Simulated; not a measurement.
# The substitutional impurity Br_C in SiC (P6_3mc) at charge −1, part 2 of 2

One charge state (−1) of a substitutional impurity in SiC (P6_3mc), run in a cell of 108 host atoms with 1 C taken out and 1 Br put in.

Plane-wave PAW DFT, r2SCAN; relaxation and single points of a defect supercell at fixed charge in a uniform background.

So far: Set-up; Relaxing the atoms, r2SCAN.

### Step 2. Relaxing the atoms, r2SCAN (continued)

Level of this step: plane-wave PAW DFT, r2SCAN; relaxation of all atoms of a defect supercell at fixed charge in a uniform background; PAW set soft_1.

The steps of the relaxation:

| step | energy less that of the first step (eV) | largest force component (eV/Å) |
| --- | --- | --- |
| 1 | 0.0000 | 14.4366 |
| 2 | -8.4230 | 6.7949 |
| 3 | -12.7711 | 2.7084 |
| 4 | -13.8487 | 0.7091 |
| 5 | -13.7396 | 0.8676 |
| 6 | -13.9535 | 0.4306 |
| 7 | -13.9881 | 0.2826 |
| 8 | -13.9919 | 0.4169 |
| 9 | -14.0164 | 0.1377 |
| 10 | -14.0253 | 0.1246 |
| 11 | -14.0190 | 0.2701 |
| 12 | -14.0339 | 0.0641 |
| 13 | -14.0345 | 0.0672 |
| 14 | -14.0356 | 0.0197 |
| 15 | -14.0356 | 0.0196 |

Relaxation steps 5, 11 were tried and not accepted.

The atoms that moved most (Å, from the sites as typed, ahead of the random displacement, the mean shift of all atoms taken out):

| atom | dx | dy | dz | length |
| --- | --- | --- | --- | --- |
| Si53 | -0.509 | -0.281 | -0.198 | 0.614 |
| Si89 | 0.479 | -0.277 | -0.196 | 0.587 |
| Si51 | 0.009 | 0.005 | 0.548 | 0.548 |
| Si101 | -0.005 | 0.352 | -0.125 | 0.373 |
| C56 | -0.044 | -0.006 | -0.062 | 0.077 |
| C93 | 0.048 | 0.031 | 0.040 | 0.070 |
| Si14 | -0.037 | 0.014 | -0.054 | 0.067 |
| C47 | -0.029 | -0.044 | 0.037 | 0.064 |

The largest force component ends at 0.0196 eV/Å, within the tolerance of 0.02 eV/Å. The energy fell by 14.04 eV, counted from the randomly displaced start.

Neighbours of Br59 at the end:

| atom | distance (Å) |
| --- | --- |
| Si101 | 2.306 |
| Si51 | 2.422 |
| Si53 | 2.461 |
| Si89 | 2.482 |
| C11 | 3.066 |
| C47 | 3.079 |
| C23 | 3.097 |
| C45 | 3.106 |
| C57 | 3.123 |
| C95 | 3.132 |
| C71 | 3.135 |
| C56 | 3.148 |
| C92 | 3.148 |
| C93 | 3.162 |

### Step 3. Single point

The relaxed structure is kept and the sampling changed to a 2×2×2 shifted mesh. This run also reports how far each state near the gap is spread, and the spin density at the nuclei.

The sampling is now a 2×2×2 shifted mesh.

The input, qm1_M2.point/input.yaml:

```yaml
crystal:
  checkpoint: "../qm1_M2.relax.run"
  host: checkpoint
total_charge: -1
basis:
  ecutwfc: 500
  xc_grid: 2
hamiltonian:
  xc: r2scan
  pseudopotentials: { kind: paw, paw: { folder: soft_1 } }
kpoints:
  mp_grid: { grid: [2, 2, 2], shift: [0.5, 0.5, 0.5] }
magnetization:
  spin_polarized: true
  initial_magnetization: 2
  spin_locking: { lock_magnetization: hard }
scf:
  occupations: { method: fermi_dirac, width: 0.01 }
  max_iter: 60
output:
  forces: true
  eigenvalues: true
  charged_corrections:
    epsilon: [7.09, 7.09, 7.35]
    static_epsilon: [10.43, 10.43, 10.95]
    defect_position: [0.555556, 0.444444, 0.541528]
  eigenstates: { localisation: true }
  populations: true
  efg: {}
checkpoint:
  read: "../qm1_M2.relax.run"
  write: "../qm1_M2.point.run"
  compress: false
  write_wavefunctions: false
  write_every: 100000
```

On the command line:

```
$ dft run input.yaml --threads 8 --pin off --max-ram 15073MiB --backend cpu --events-out ev --progress --plain --runs-dir out
```

Numbers of over 12 decimals in the logs are rounded to 6 here.

What it wrote:

```text
[...]
crystal.checkpoint: the structure is that of <dir>, a `relax` run, at its step 15: its result, under r2scan at a charge of -1 e; 108 atoms read, 0 with a starting moment; crystal.structure_sha256 for this input is
[...]
Crystal: 108 atoms, lattice volume = 1116.095 Å³
Basis set: ecut = 500 eV, 28399 PW (Γ), exchange–correlation on 144×144×240 points (8 copies of the dense FFT grid, shifted against one another)
Bands: 327, of which v1, the nominal top of the filled ones, is band 218 counted from 1 (217 counted from 0)
Symmetry: 1 space group operations
[...]
k-points: 4 of 8 (time reversal used)
[...]
Stability of the state it starts from, as read at its close in the collinear treatment: not read, because the mixer in use, unlike msr1, does not test its closes by its own steps (another_mixer); its run was given moments
Starting moments: Σ|m| = 2 μB on 108 of 108 sites; this step starts from the density that it was given
[...]
SCF iter  14: F=-50652.478283 eV  HF=-50652.478283 eV  |F-HF|=1.38e-9  |Δ(HF+E_count)|=   1.37e-8  Δρ=2.64e-7 (↑2.64e-7 ↓2.15e-7)  dr2=3.65e-9  dr2_τ=1.08e-11  dr2_m=1.81e-10  M=2.000 μB ∫|m|=2.777 μB  ethr=4.00e-12  ⟨swp⟩=4.6  Hψ=8239  notcnv=0
SCF 1 converged in 14 iterations: F = -50652.478283 eV  dr2 = 3.65e-9
[...]
this state was not tested for a lower state beside it, because the mixer in use, unlike msr1, does not test its closes by its own steps (another_mixer; see scf.mixing.algorithm and scf.lower_state_search)
SCF converged after 14 iterations
Magnetization: 2.0000 μB (219.0000 up, 217.0000 down)
Absolute magnetization: 2.7838 μB (∫|ρ↑−ρ↓|, with the PAW one-centre terms)
[...]
Per-site moments (μB) at R_I (Å): [(0.000658892, 0.774614), (0.00497472, 0.767797), (0.00247497, 0.773924), [... 105 left out ...]
Free energy (F): -50652.478283 eV
[...]
Internal energy: -50652.474557 eV  (E = F + TS)
E sigma→0 (E₀):  -50652.476420 eV
Entropy (-TS):   -0.003726 eV (-0.034 meV/atom)
Fermi energy:    12.248344 (↑ 12.325231, ↓ 11.899618) eV
[...]
--- Forces (eV/Å), atoms counted from 1 ---
  atom   1  Si     0.04898693    -0.00584022    -0.02839650
  atom   2  Si    -0.15610792     0.13592258     0.21620417
  [... 8 atoms left out ...]
  atom  11  C     -0.05243694     0.08941274    -0.11238907
  [... 35 atoms left out ...]
  atom  47  C      0.00636127     0.02900969    -0.12229915
  [... 3 atoms left out ...]
  atom  51  Si    -0.01400212     0.02393063     0.15363007
  [... 1 atom left out ...]
  atom  53  Si     0.01090695    -0.14556872     0.10547621
  [... 5 atoms left out ...]
  atom  59  Br     0.10892551    -0.00721634     0.10999646
  [... 11 atoms left out ...]
  atom  71  C     -0.14583970    -0.01920841    -0.04635449
  [... 17 atoms left out ...]
  atom  89  Si     0.15037346    -0.06993477     0.11649174
  [... 5 atoms left out ...]
  atom  95  C      0.05156843    -0.04937952    -0.13115424
  [... 5 atoms left out ...]
  atom 101  Si     0.13286994     0.28865164     0.08715955
  [... 5 atoms left out ...]
  atom 107  C     -0.07167385    -0.05304486    -0.08756295
  [... 1 atom left out ...]
  max |Σ_I F_I| component: 2.37e-2 eV/Å
--- PAW observables at the nuclei: V_zz in 10²¹ V/m², potentials from the cell's mean, atoms counted from 1 ---
  [... 20 lines on atoms farther from the defect left out ...]
  atom  11  C  V_zz =    +0.750987   η = 0.4592   by run symmetry: allowed
            electrostatic potential = -418.812415 V   contact ρ = 865.839382 e/Å³   contact ρ_s (e/Å³): all electrons +0.361454, valence +0.373813
  [... 70 lines on atoms farther from the defect left out ...]
  atom  47  C  V_zz =    +0.606897   η = 0.5446   by run symmetry: allowed
[...]
atom  51  Si V_zz =    +6.182270   η = 0.0154   by run symmetry: allowed
[...]
atom  53  Si V_zz =    +4.859450   η = 0.1146   by run symmetry: allowed
[...]
atom  59  Br V_zz =   +10.424853   η = 0.8763   by run symmetry: allowed
[...]
atom  71  C  V_zz =    +0.543394   η = 0.7766   by run symmetry: allowed
[...]
atom  89  Si V_zz =    +4.440135   η = 0.0901   by run symmetry: allowed
[...]
atom  95  C  V_zz =    +0.654914   η = 0.6503   by run symmetry: allowed
[...]
atom 101  Si V_zz =    +8.993201   η = 0.0431   by run symmetry: allowed
[...]
atom 107  C  V_zz =    +0.619132   η = 0.4349   by run symmetry: allowed
[...]
F Makov-Payne    = n/a  (the rows are of the electrons' constant alone; dft place-levels tells what screens the charge)
[...]
--- Band table (eV; the first three rows and the last of 8) ---
[...]
[... further k-points left out ...]
--- Löwdin populations: 108 sites ---
  site symbol       q [e]    m [muB]
     0     Si      2.9413     0.0016
     1     Si      2.9484     0.0186
  [... 8 atoms left out ...]
    10      C      4.9918     0.0505
  [... 35 atoms left out ...]
    46      C      4.9906     0.0450
  [... 3 atoms left out ...]
    50     Si      3.1203    -0.1535
  [... 1 atom left out ...]
    52     Si      3.1553     0.2949
  [... 5 atoms left out ...]
    58     Br      6.8002     0.0442
  [... 11 atoms left out ...]
    70      C      4.9895     0.0269
  [... 17 atoms left out ...]
    88     Si      3.1637     0.3353
  [... 5 atoms left out ...]
    94      C      4.9923     0.0523
  [... 5 atoms left out ...]
   100     Si      3.0364     0.0511
  [... 5 atoms left out ...]
   106      C      4.9875     0.0292
  [... 1 atom left out ...]
  spilling = 0.011197 (of n_electrons = 436.000000)
```

Wall time 5.7 min (8 threads of Arm Neoverse V1, shared host); peak memory 11 GiB; 45 min of CPU time.

Under r2SCAN at a 2×2×2 shifted mesh the largest force component on this structure is 0.29 eV/Å, so it isn't at rest in these settings.

States next to the filling edge at the first k-point, on the run's own zero (eigenstates.tsv). The participation number counts the atoms that a state is spread over, of 108; bands count from 0.

| spin | band | energy (eV) | occupation | participation | largest share on | share |
| --- | --- | --- | --- | --- | --- | --- |
| down | 211 | 8.883 | 1.00 | 69.8 | C20 | 0.03 |
| down | 212 | 8.991 | 1.00 | 73.1 | C103 | 0.03 |
| down | 213 | 9.032 | 1.00 | 73.7 | C69 | 0.02 |
| down | 214 | 9.114 | 1.00 | 79.7 | C95 | 0.02 |
| down | 215 | 9.235 | 1.00 | 80.0 | C33 | 0.02 |
| down | 216 | 11.621 | 1.00 | 26.9 | Si51 | 0.15 |
| down | 217 | 12.326 | 0.00 | 90.5 | Si89 | 0.03 |
| down | 218 | 12.502 | 0.00 | 73.2 | Si64 | 0.03 |
| down | 219 | 12.650 | 0.00 | 84.4 | Si89 | 0.04 |
| down | 220 | 12.796 | 0.00 | 42.7 | Si51 | 0.08 |
| down | 221 | 12.864 | 0.00 | 88.1 | Si53 | 0.03 |
| up | 212 | 8.978 | 1.00 | 72.9 | C103 | 0.03 |
| up | 213 | 9.016 | 1.00 | 73.5 | C43 | 0.02 |
| up | 214 | 9.097 | 1.00 | 77.9 | C79 | 0.02 |
| up | 215 | 9.222 | 1.00 | 79.2 | C31 | 0.02 |
| up | 216 | 11.233 | 1.00 | 25.3 | Si89 | 0.11 |
| up | 217 | 11.753 | 1.00 | 23.5 | Si89 | 0.12 |
| up | 218 | 12.335 | 0.28 | 76.3 | Si88 | 0.02 |
| up | 219 | 12.457 | 0.00 | 70.1 | Si16 | 0.02 |
| up | 220 | 12.628 | 0.00 | 57.8 | Si51 | 0.07 |
| up | 221 | 12.823 | 0.00 | 69.7 | Si51 | 0.06 |
| up | 222 | 12.930 | 0.00 | 78.7 | Si51 | 0.03 |

Löwdin populations of the atoms near the centre, and their excess over far atoms of the same element, which can also hold differences between inequivalent host sites (the log counts sites from 0):

| atom | distance from the centre (Å) | electrons | excess |
| --- | --- | --- | --- |
| Br59 | 0.05 | 6.800 | - |
| Si101 | 2.26 | 3.036 | 0.087 |
| Si51 | 2.44 | 3.120 | 0.170 |
| Si89 | 2.47 | 3.164 | 0.214 |
| Si53 | 2.50 | 3.155 | 0.205 |
| C47 | 3.10 | 4.991 | 0.004 |
| C95 | 3.10 | 4.992 | 0.005 |
| C11 | 3.12 | 4.992 | 0.005 |

The largest moments in the atoms' spheres: Si89 0.07, Si53 0.06, C11 0.03, C95 0.03, C83 0.03, Si51 -0.03 μB.

Isotropic hyperfine couplings from the contact spin densities (Fermi contact term with core polarisation, no dipolar part), the largest:

| atom | isotope | distance from the centre (Å) | contact spin density (e/Å³) | A (MHz) |
| --- | --- | --- | --- | --- |
| Si89 | 29Si | 2.47 | 1.06 | -69.9 |
| Si53 | 29Si | 2.50 | 0.927 | -61.0 |
| Br59 | 79Br | 0.05 | 0.695 | 57.9 |
| Si50 | 29Si | 3.16 | 0.533 | -35.1 |
| C83 | 13C | 5.32 | 0.403 | 33.6 |
| C11 | 13C | 3.12 | 0.361 | 30.1 |
| C95 | 13C | 3.10 | 0.317 | 26.4 |
| C23 | 13C | 3.13 | 0.314 | 26.1 |
| C47 | 13C | 3.10 | 0.283 | 23.6 |
| Si14 | 29Si | 4.47 | 0.317 | -20.9 |

From the caveats of place-levels on the r2SCAN run of this state at a 2×2×2 shifted mesh, each cut to its opening words:

- charge −1 (2 μB): it parts from the run at its places by a charge that spreads by about 3.6 Å along one vector (1.4 Å or more is wide), by its potential at epsilon [7.09, 7.09, [...]
- charge −1 (2 μB): its alignment with the host at atomic sites is doubtful: the mean over the far sites moves by -0.0916 eV from their farther parts to their nearer, more than [...]
- charge −1 (2 μB): the host's ions (past the first shell or, of a walk that freed a part, those that it held) aren't shown at rest: they stand up to 0.076 Å off their sites, 2.76 [...]
- charge −1 (2 μB): its sublattices stand up to 0.0458 Å off the host's, which by the two runs' forces adds about +0.05 eV to its energy against the host's, and moves the band [...]
- charge −1 (2 μB): its moments are held at its close (magnetization.spin_locking), by a field of 0.077 eV a Bohr magneton, and its energy and levels are of the state that this [...]
- charge −1 (2 μB): flagged: stability check not made

### Step 4. Outcome

* charge: −1
* total moment: 2.00 μB, locked in the input
* energy over the lowest state of this charge, uncorrected: 0.18 eV
* energy gained in the first finished relaxation of this state as set up: 14.04 eV, from the randomly displaced start
* largest displacement from the ideal sites: 0.61 Å
* neighbours of Br59: Si 2.31, Si 2.42, Si 2.46, Si 2.48, C 3.07, C 3.08, C 3.10, C 3.11, C 3.12, C 3.13, C 3.14 Å
* move of Br59 off its site: 0.06 Å
* states at the filling edge: filled in part

**Reading.** At charge −1 the cell relaxes by 14.04 eV from its start (a figure that depends in part on that start) in its first finished relaxation; after the last one (r2SCAN) atoms stand up to 0.61 Å from the ideal sites. place-levels (r2SCAN) holds charge −1 at 0 μB (lowest) and 2 μB (0.15 eV over the lowest), and puts (0/−1) at 2.55 eV (with band filling) above the valence top, with a gap of 2.37 eV. Another run of this charge, with another spin or start, lies 0.18 eV lower under r2SCAN at a 2×2×2 shifted mesh, a margin that sampling or further relaxation can turn. The energy fell by 14.036 eV from the randomly displaced start; against the sites as typed, Si53 ends farthest off, by 0.61 Å, once the mean shift is taken out. Under r2SCAN at a 2×2×2 shifted mesh, some levels at the filling edge are filled in part, under a smearing of 0.01 eV. Under r2SCAN the spin or a carrier reads as spread out; as far as it is, those hyperfine couplings shrink as the cell grows and aren't those of a centre alone. Limits: r2SCAN makes the gap too small and tends to spread out bound carriers; force components of up to 0.29 eV/Å remain in a run at the final settings.

[Logs are printed without paths, hosts, clocks, repeated set-up lines and the standing remarks that a program may print on its own settings, such as how far it seeks lower states.]

[Hosts, paths, dates, database ids (printed as entryN), source tags and the programs' standing remarks are cut or masked in the printed files.]

[A defect's name tells the site on which it was built; relaxed atoms can leave that site.]

[For some hosts the program warned that the k-mesh of the response run may be too coarse for force constants and the static dielectric constant; such warnings are not shown here.]
